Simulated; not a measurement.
## From HSE06 to G0W0: In2S3 (R-3c)

Wanted: the gap of In2S3 (R-3c) with a many-body correction, and the time that it takes.

Main program and level: unnamed code; HSE06, then G0W0 on it, plane waves, PAW.

## Step 1: The starting structure

Symmetry: R-3c, No. 167, trigonal system. The conventional cell has a = 6.561 Å, b = 6.561 Å, c = 17.570 Å, α = 90.00°, β = 90.00°, γ = 120.00°. Nearest to In lie 6 S at 2.55 to 2.69 Å. Nearest to S lie 4 In at 2.55 to 2.69 Å. Farther neighbours and most contacts between anions are not listed.

Geometry: measured cell, ions relaxed with PBEsol. The runs that relaxed it are not among those shown. The default PAW set here is soft_2. Its files were made with PBE.

## Step 2: HSE06 levels on the mesh and at listed points

HSE06 mixes in a quarter of exact exchange at short range.

This step: DFT, HSE06, plane waves, PAW.

The input, input.yaml:

```yaml
crystal:
  lattice:
    - [3.2805, 1.8939975581, 5.8566666667]
    - [-3.2805, 1.8939975581, 5.8566666667]
    - [0.0, -3.7879951162, 5.8566666667]
  atoms:
    - { symbol: In, position: [0.3554877276, 0.3554877276, 0.3554877276] }
    - { symbol: In, position: [0.1445122724, 0.1445122724, 0.1445122724] }
    - { symbol: In, position: [0.6445122724, 0.6445122724, 0.6445122724] }
    - { symbol: In, position: [0.8554877276, 0.8554877276, 0.8554877276] }
    - { symbol: S, position: [0.5471086967, 0.9528913033, 0.25] }
    - { symbol: S, position: [0.25, 0.5471086967, 0.9528913033] }
    - { symbol: S, position: [0.9528913033, 0.25, 0.5471086967] }
    - { symbol: S, position: [0.4528913033, 0.0471086967, 0.75] }
    - { symbol: S, position: [0.75, 0.4528913033, 0.0471086967] }
    - { symbol: S, position: [0.0471086967, 0.75, 0.4528913033] }
kpoints:
  mp_grid: { grid: [4, 4, 4] }
  band_path:
    path:
      - [0.0, 0.0, 0.0]
      - [0.5, 0.5, 0.5]
      - [0.76361186, 0.23638814, 0.5]
      - [0.5, -0.23638814, 0.23638814]
      - [0.5, 0.0, 0.0]
      - [0.36819407, -0.36819407, 0.0]
      - [0.63180593, 0.0, 0.36819407]
      - [0.5, 0.0, 0.5]
      - [0.184097035, -0.184097035, 0.0]
    npoints: 1
hamiltonian:
  xc: hse06
scf:
  occupations: { method: fixed }
  n_extra_bands: 7
output:
  eigenvalues: true
  write_density: true
  write_potential: true
  elf: true
  volumetric_format: npy
```

Command:

```
> dft run input.yaml --threads 3 --pin off --max-ram 92160MiB --backend cuda --events-out ev --progress --plain --runs-dir out --devices 1 --max-vram 13GiB
```

Numbers of over 12 decimals in the logs are rounded to 6 here.

Output:

```text
scf.n_extra_bands = 7 over 44 filled bands (N_el = 88.0): the run solves 51 bands
GPUs: using 1 of 1 available (devices: 1).
Engine: dft, x86_64-unknown-linux-gnu
Pseudopotentials: kind: paw
Pseudopotential: In, paw, valence charge 13, recommended cutoff 420 eV (normal), In.paw
Pseudopotential: S, paw, valence charge 6, recommended cutoff 420 eV (normal), S.paw
Functional definition: HSE06
  parameter a = 0.25
  parameter omega = 0.11/bohr
  exchange = pbe_x - a*pbe_x_sr(omega) + a*exact_x_sr(omega)
  correlation = pbe_c
davidson cushion auto → on  (no smearing: the cushion is to keep the highest requested band from converging to the state above it; pin scf.eigensolver.cushion to override)
device memory: the entry about to start is reckoned to put 4.2 GiB on a device that reports 48.1 GiB free (of which the cap on the GPU budget leaves the run 13.0 GiB)
GPU FFT provider: cuFFT
GPU libraries: cuBLAS 13.8.2, cuFFT 12.4.0, cuSOLVER 12.3.4
Crystal: 10 atoms, lattice volume = 218.334 Å³
Basis set: ecut = 420 eV, 4243 PW (Γ)
Bands: 51, of which v1, the nominal top of the filled ones, is band 44 counted from 1 (43 counted from 0)
Symmetry: 12 space group operations
Space group: R-3c (ITA 167), of the structure as read, at distance tolerance 6.0e-5 Å
k-points: 13 of 64
Non-local potential: In, projectors of the file, l = 0: 2, l = 1: 2, l = 2: 2, l = 3: 2
Non-local potential: S, projectors of the file, l = 0: 2, l = 1: 2, l = 2: 2
PAW form: soft (Blöchl's): semilocal exchange-correlation on the pseudo side does not see the compensation charge
PAW frozen core: In, regenerated for the run's functional, and the local potential with it (the file was generated under x = pbe(κ = 0.804, μ = 0.219515), c = pbe(β = 0.066725))
PAW frozen core: S, regenerated for the run's functional, and the local potential with it (the file was generated under x = pbe(κ = 0.804, μ = 0.219515), c = pbe(β = 0.066725))
PAW one-centre angular grid: In, 590 points (default); XC on 64 Gauss nodes
PAW one-centre angular grid: S, 110 points (default); XC on 64 Gauss nodes
Initial density: superposition of atomic densities (neutral atoms: chi_scale 0, normalization atom), corrected by the library's trained network
Initial wavefunctions: pseudopotential atomic-orbital guess
GPU buffer pool allocated for 110592 grid points (all kernels)
GPU transforms: local potential and band sums: pruned to the plane-wave sphere, on 48×48×48
Functional: x = pbe(κ = 0.804, μ = 0.219515), c = pbe(β = 0.066725), warm-up for x = pbe(κ = 0.804, μ = 0.219515) + 0.25 (exact − pbe) at short range (hse, ω = 0.207870 Å⁻¹), c = pbe(β = 0.066725); HSE06 as pw.x's `hse` composes it (authors' and Libxc's form: `xc: wpbeh`)
SCF iter   1: F=—  HF=-27808.911786 eV  |F-HF|=—  |Δ(HF+E_count)|=         —  Δρ=1.50e-3  dr2=4.25e-3  ethr=1.77e-3  ⟨swp⟩=9.3  Hψ=3287  notcnv=0
preconditioner: auto → none  [insulator: Δε(μ)=0.654 eV  Ē_g=12.727 eV  n_scr=58 (ndim 8)  ℏωp=23.6 eV  f_vac=0.018]
iter 2 solved again at ethr=4.28e-7 eV; its pass at ethr=4.83e-6 eV (dr2=3.77e-4 eV) is discarded
SCF iter   2: F=—  HF=-27808.917499 eV  |F-HF|=—  |Δ(HF+E_count)|=   5.71e-3  Δρ=5.56e-4  dr2=3.80e-4  ethr=4.28e-7  ⟨swp⟩=4.7  Hψ=4611  notcnv=0  defer=7
SCF iter   3: F=—  HF=-27808.917780 eV  |F-HF|=—  |Δ(HF+E_count)|=   2.81e-4  Δρ=2.91e-4  dr2=7.42e-5  ethr=4.28e-7  ⟨swp⟩=3.7  Hψ=1764  notcnv=0  defer=1
SCF iter   4: F=-27808.917946 eV  HF=-27808.917936 eV  |F-HF|=9.49e-6  |Δ(HF+E_count)|=   1.56e-4  Δρ=8.23e-5  dr2=1.08e-5  ethr=8.43e-8  ⟨swp⟩=3.8  Hψ=1840  notcnv=0  defer=2
SCF 1 stopped early in 4 iterations: F = -27808.917946 eV  dr2 = 1.08e-5
  greatest PAW one-centre occupation: 0.985 electrons in one spin orbital (limit 2), on the In atom at site 3 (counted from 0), in its partial waves of l = 2
device memory: the entry about to start is reckoned to put 5.0 GiB (of the 5.0 GiB reckoned in all, the device holds 0.1 GiB already) on a device that reports 51.7 GiB free (of which the cap on the GPU budget leaves the run 12.9 GiB)
GPU FFT provider: cuFFT
GPU libraries: cuBLAS 13.8.2, cuFFT 12.4.0, cuSOLVER 12.3.4
Initial density: handed on by an earlier stage of this run
Initial wavefunctions: those handed on with the density
GPU buffer pool allocated for 110592 grid points (all kernels)
GPU transforms: local potential and band sums: pruned to the plane-wave sphere, on 48×48×48
Functional: x = pbe(κ = 0.804, μ = 0.219515) + 0.25 (exact − pbe) at short range (hse, ω = 0.207870 Å⁻¹), c = pbe(β = 0.066725); HSE06 as pw.x's `hse` composes it (authors' and Libxc's form: `xc: wpbeh`)
Exchange kernel: α = 0.2500, screened, ω = 0.2079 Å⁻¹, Wigner–Seitz truncation, v(0) = 1046.8840 eV·Å³, q-mesh 4×4×4, nearest image of the exchange supercell L = 26.24 Å, pair-density grid 30×30×30, without the augmentation charges, whose exchange is taken in its separable form by FFT convolution over the k-point mesh (sized by the pseudopotential files, 40×40×40 at the most), smooth part of the exact exchange by density-matrix convolution in up to 6.32 GiB of GPU memory as planned if the GPU has room (build and FFT work areas not counted)
Frozen-core exchange: fock
SCF iter   1: F=—  HF=-27828.409462 eV  |F-HF|=—  |Δ(HF+E_count)|=         —  Δρ=6.25e-3  dr2=5.57e-2  ethr=1.23e-7  ⟨swp⟩=10.5  Hψ=4905  notcnv=0
preconditioner: auto → none  [insulator: Δε(μ)=1.591 eV  Ē_g=14.682 eV  n_scr=58 (ndim 8)  ℏωp=23.6 eV  f_vac=0.019]
SCF iter   2: F=—  HF=-27828.395796 eV  |F-HF|=—  |Δ(HF+E_count)|=   1.37e-2  Δρ=2.44e-3  dr2=1.24e-2  ethr=1.23e-7  ⟨swp⟩=6.9  Hψ=3110  notcnv=0  defer=6
SCF iter   3: F=—  HF=-27828.430497 eV  |F-HF|=—  |Δ(HF+E_count)|=   3.47e-2  Δρ=1.26e-3  dr2=3.30e-3  ethr=1.23e-7  ⟨swp⟩=7.1  Hψ=3211  notcnv=0
SCF iter   4: F=—  HF=-27828.429604 eV  |F-HF|=—  |Δ(HF+E_count)|=   8.93e-4  Δρ=1.56e-4  dr2=1.51e-4  ethr=1.23e-7  ⟨swp⟩=5.0  Hψ=2629  notcnv=0
SCF iter   5: F=—  HF=-27828.430187 eV  |F-HF|=—  |Δ(HF+E_count)|=   5.83e-4  Δρ=1.44e-4  dr2=4.14e-5  ethr=8.60e-8  ⟨swp⟩=5.0  Hψ=2222  notcnv=0
SCF iter   6: F=-27828.430176 eV  HF=-27828.430176 eV  |F-HF|=4.02e-7  |Δ(HF+E_count)|=   1.10e-5  Δρ=2.52e-5  dr2=4.31e-6  ethr=4.32e-8  ⟨swp⟩=3.0  Hψ=1634  notcnv=0
SCF 2 stopped early in 6 iterations: F = -27828.430176 eV  dr2 = 4.31e-6
  greatest PAW one-centre occupation: 0.987 electrons in one spin orbital (limit 2), on the In atom at site 3 (counted from 0), in its partial waves of l = 2
hybrid outer 1: dexx = +4.113e-2 eV, tail = 5.29e-5 eV
GPU FFT provider: cuFFT
GPU libraries: cuBLAS 13.8.2, cuFFT 12.4.0, cuSOLVER 12.3.4
GPU buffer pool allocated for 110592 grid points (all kernels)
GPU transforms: local potential and band sums: pruned to the plane-wave sphere, on 48×48×48
Exchange kernel: α = 0.2500, screened, ω = 0.2079 Å⁻¹, Wigner–Seitz truncation, v(0) = 1046.8840 eV·Å³, q-mesh 4×4×4, nearest image of the exchange supercell L = 26.24 Å, pair-density grid 30×30×30, without the augmentation charges, whose exchange is taken in its separable form by FFT convolution over the k-point mesh (sized by the pseudopotential files, 40×40×40 at the most), smooth part of the exact exchange by density-matrix convolution in up to 6.32 GiB of GPU memory as planned if the GPU has room (build and FFT work areas not counted)
Frozen-core exchange: fock
SCF iter   1: F=—  HF=-27828.429121 eV  |F-HF|=—  |Δ(HF+E_count)|=         —  Δρ=4.09e-5  dr2=3.64e-6  ethr=3.00e-7  ⟨swp⟩=2.8  Hψ=1501  notcnv=0
preconditioner: auto → none  [insulator: Δε(μ)=1.640 eV  Ē_g=14.706 eV  n_scr=58 (ndim 8)  ℏωp=23.6 eV  f_vac=0.019]
iter 2 solved again at ethr=1.80e-10 eV; its pass at ethr=3.03e-9 eV (dr2=1.59e-7 eV) is discarded
SCF iter   2: F=—  HF=-27828.429121 eV  |F-HF|=—  |Δ(HF+E_count)|=   4.39e-7  Δρ=1.46e-5  dr2=2.63e-7  ethr=1.80e-10  ⟨swp⟩=2.5  Hψ=3863  notcnv=0
SCF iter   3: F=-27828.429122 eV  HF=-27828.429122 eV  |F-HF|=6.35e-9  |Δ(HF+E_count)|=   5.98e-7  Δρ=6.78e-6  dr2=5.45e-8  ethr=1.80e-10  ⟨swp⟩=5.5  Hψ=2430  notcnv=0  defer=1
SCF 3 converged in 3 iterations: F = -27828.429122 eV  dr2 = 5.45e-8
  greatest PAW one-centre occupation: 0.987 electrons in one spin orbital (limit 2), on the In atom at site 2 (counted from 0), in its partial waves of l = 2
hybrid outer 2: dexx = +6.802e-7 eV, tail = 1.31e-7 eV, Δε = 2.77e-3 eV (about 1.90e-4 eV left of the loop's levels)
the search or the solves at the SCF's close seem to have found levels that the self-consistency loop had missed (the run counts 1). By its estimate they hold under 1e-12 electrons; where the run keeps them, the occupations were computed again with them
device memory: the entry about to start is reckoned to put 1.5 GiB on a device that reports 60.4 GiB free (of which the cap on the GPU budget leaves the run 13.0 GiB)
NSCF: frozen V_eff on 9 k-points
hybrid SCF converged: 2 outer / 9 inner (+4 warm-up), last move |dexx| = 6.80e-7 eV, tail = 1.31e-7 eV
Stability not checked: this state was not tested for a lower state beside it, because the functional holds exact exchange (a hybrid, or Hartree-Fock), whose exchange loop this test does not read (fock_operator; see scf.lower_state_search)
Free energy (F): -27828.429121 eV
Frozen-core exchange: fock
Harris-Foulkes:  -27828.429122 eV  (|F-HF|=6.35e-9)
Internal energy: -27828.429121 eV  (E = F + TS)
E sigma→0 (E₀):  -27828.429121 eV
Fermi energy:    6.422099 eV
--- Per-component energies (eV) ---
  E_band       = -291.362900
  E_kinetic    = 1618.431591
  E_local      = -5749.726537  (includes V_loc(G=0)·N_el)
  E_nonlocal   = 1648.705483
  E_hartree    = 2260.979594
  E_xc         = -1148.792250
  E_vxc        = -736.273232  (∫ρ·V_xc dr)
  E_exx        = -198.117551  (= α·E_x^exact, valence–valence)
  E_paw        = -20353.377931  (= ΣΔE_a)
  E_vpaw       = -1198.228721  (= ΣTr[D̂ρ^β])
  E_aug_tail   = 0.000116  (compensation charges beyond the density's cutoff)
  E_ewald      = -5908.016460
  E_core_change = 1.484824  (= ΣΔE_core)
  E_smearing   = -0.000000  (= −TS)
  E_closure    = -0.000000  (closes the sum)
  Σ components = -27828.429121   (vs F -27828.429121, Δ=3.64e-12)
--- Band table (eV; the first three rows and the last of 13) ---
  k-point 0: bands = [... 40 lower, 6.2067, 6.2067, 6.2568, 6.2568, 8.0619, 9.8497, 10.4308, 12.5939, ... 3 higher]
  k-point 1: bands = [... 40 lower, 5.7960, 5.8393, 6.2846, 6.4219, 9.5255, 9.7678, 10.7798, 11.6480, ... 3 higher]
  k-point 2: bands = [... 40 lower, 5.4570, 5.4570, 6.3027, 6.3027, 9.7647, 9.7647, 10.7928, 10.7928, ... 3 higher]
  k-point 12: bands = [... 40 lower, 6.1807, 6.1807, 6.1807, 6.1807, 9.6976, 9.6976, 11.0801, 11.0801, ... 3 higher]
```

Wall time 66 s (1 × NVIDIA H100 80GB HBM3 (shared by 6 runs) with 3 threads of AMD EPYC 7R13 (Zen 3), shared host); peak memory 1.8 GiB; 1.9 min of CPU time.

The column dr2 measures how far the density is from self-consistency, as an energy; F and HF (Harris–Foulkes) agree once it is small.

This step gave:

* gap: 1.565 eV
* valence top at: k = (0.184, -0.184, 0.000)
* conduction bottom at: Γ
* least direct gap: 1.805 eV
* exact-exchange fraction: 0.25

Over mesh and listed points the gap is 1.565 eV, from k = (0.184, -0.184, 0.000) to k = Γ. The least direct gap found is 1.805 eV, at k = Γ. On the 4×4×4 mesh alone the same run gives 1.640 eV, so that mesh misses an edge of HSE06: 1.640 − 1.565 = +0.075 eV.

ELF in the ac plane of the conventional cell at fractional y = 0.000, with atoms of In and S within 0.2 Å of it. It is the smooth field of the valence electrons, not physical close to the nuclei.

Ten even steps from '_' (0.01) to '@' (0.85), each cell a mean:
```
________________..==##%%%%##++--____
......________..++%%%%++++@@@@**::..
..::::..______..**@@@@####@@%%--::..
____::..::::..__..==####**++--::..__
..::--**%%%%%%**--..__________......
__::##@@##--++@@%%==__________....__
..::**@@%%++##@@##--__________......
....::==####**==::..............::..
____::......____::**%%%%%%##==::..__
..::....______..**@@%%++++@@@@==::::
..____________..++%%%%**##@@@@**::..
__________........--++**##**==::____
____..==##%%%%##++::..______________
....==%%@@##==##@@##--__________....
..::::**@@%%**%%@@%%--______....::..
____::::==**####**--......::..::..__
........__________::++##%%%%##==::..
__....__________::##@@##==++@@@@==..
......__________::**%%%%**##@@%%==..
....................--**####**--::..
____::::**##%%%%##==..____....::..__
::::--##@@##==##@@%%--______....::::
....==%%@@%%**##@@**::____________..
____..--++**##**==::........________
```
Columns run along a (6.6 Å), rows up along c (17.6 Å), edges of the conventional cell, whose origin can differ from the input's. Atoms in or near the plane, at fractional coordinates: In at (0.00, 0.86), In at (0.00, 0.64), In at (0.00, 0.14), In at (0.00, 0.36), S at (0.30, 0.75), S at (0.70, 0.25).

Electrostatic potential energy in the ac plane of the conventional cell at fractional y = 0.000, with atoms of In and S within 0.2 Å of it. With pseudopotentials it is smooth inside the atoms' cores, unlike the true potential.

Ten even steps from '_' (-34 eV) to '@' (12 eV), each cell a mean:
```
@@@@@@@@@@@@@@@@@@@@%%####%%@@@@@@@@
%%%%@@@@@@@@@@@@@@##::....--%%@@@@%%
..--**%%@@@@@@@@@@##--::::==####==::
____--%%@@@@@@@@@@@@@@%%%%@@%%**..__
--++##%%######@@@@@@@@@@@@@@@@%%**==
@@@@%%++..::..==%%@@@@@@@@@@@@@@@@@@
%%%%%%**::::::++%%@@@@@@@@@@@@@@@@%%
::--**%%%%%%%%@@@@@@@@@@@@@@@@##==::
____--##@@@@@@@@@@@@%%####%%%%**..__
--==##%%@@@@@@@@@@##::....--##%%**--
@@@@@@@@@@@@@@@@@@##--::::==%%@@@@@@
@@@@@@@@@@@@@@@@@@@@@@%%%%@@@@@@@@@@
@@@@@@@@@@%%##%%%%@@@@@@@@@@@@@@@@@@
%%%%@@%%++......++%%@@@@@@@@@@@@@@%%
..--**%%**::..::**@@@@@@@@@@@@##==::
____--##@@@@%%@@@@@@@@@@@@@@%%**..__
--++##@@@@@@@@@@@@@@@@%%####%%%%**==
@@@@@@@@@@@@@@@@@@@@**::....--##@@@@
%%%%@@@@@@@@@@@@@@@@##--::::==%%%%%%
::--**%%@@@@@@@@@@@@@@@@%%%%%%##==::
____--##%%%%##%%@@@@@@@@@@@@%%**..__
--==##%%++......++%%@@@@@@@@@@%%**--
@@@@@@@@**::::::**%%@@@@@@@@@@@@@@@@
@@@@@@@@@@@@%%%%@@@@@@@@@@@@@@@@@@@@
```
Columns run along a (6.6 Å; values clipped at the 3rd and 97th percentile), rows up along c (17.6 Å), edges of the conventional cell, whose origin can differ from the input's. Atoms in or near the plane, at fractional coordinates: In at (0.00, 0.86), In at (0.00, 0.64), In at (0.00, 0.14), In at (0.00, 0.36), S at (0.30, 0.75), S at (0.70, 0.25).

(Continued in part 2 of 2.)

[Paths, hosts, dates, memory and timing lines, banners, echoed tables and standing remarks are left out of the program output.]

[Logs are printed without paths, hosts, clocks, repeated set-up lines and the standing remarks that a program may print on its own settings, such as how far it seeks lower states.]

[Runs of the session that timed out or met a known fault of the program may be left out.]

[Cells called generated may have been cut or substituted from an entry of the Crystallography Open Database or the Materials Project.]

[Hosts, paths, dates, database ids (printed as entryN), source tags and the programs' standing remarks are cut or masked in the printed files.]

[Where an RPA ε∞ is given, it is that of the G0W0 mesh and is not shown converged in it. Names of k-points follow the symmetry that the program found, which can be lower than the space group named. Band edges on a path are those of the sampled points; other points can move an edge, and change direct to indirect where valleys lie close.]

[Hybrid gaps are those of their k-mesh and are not shown converged in it.]
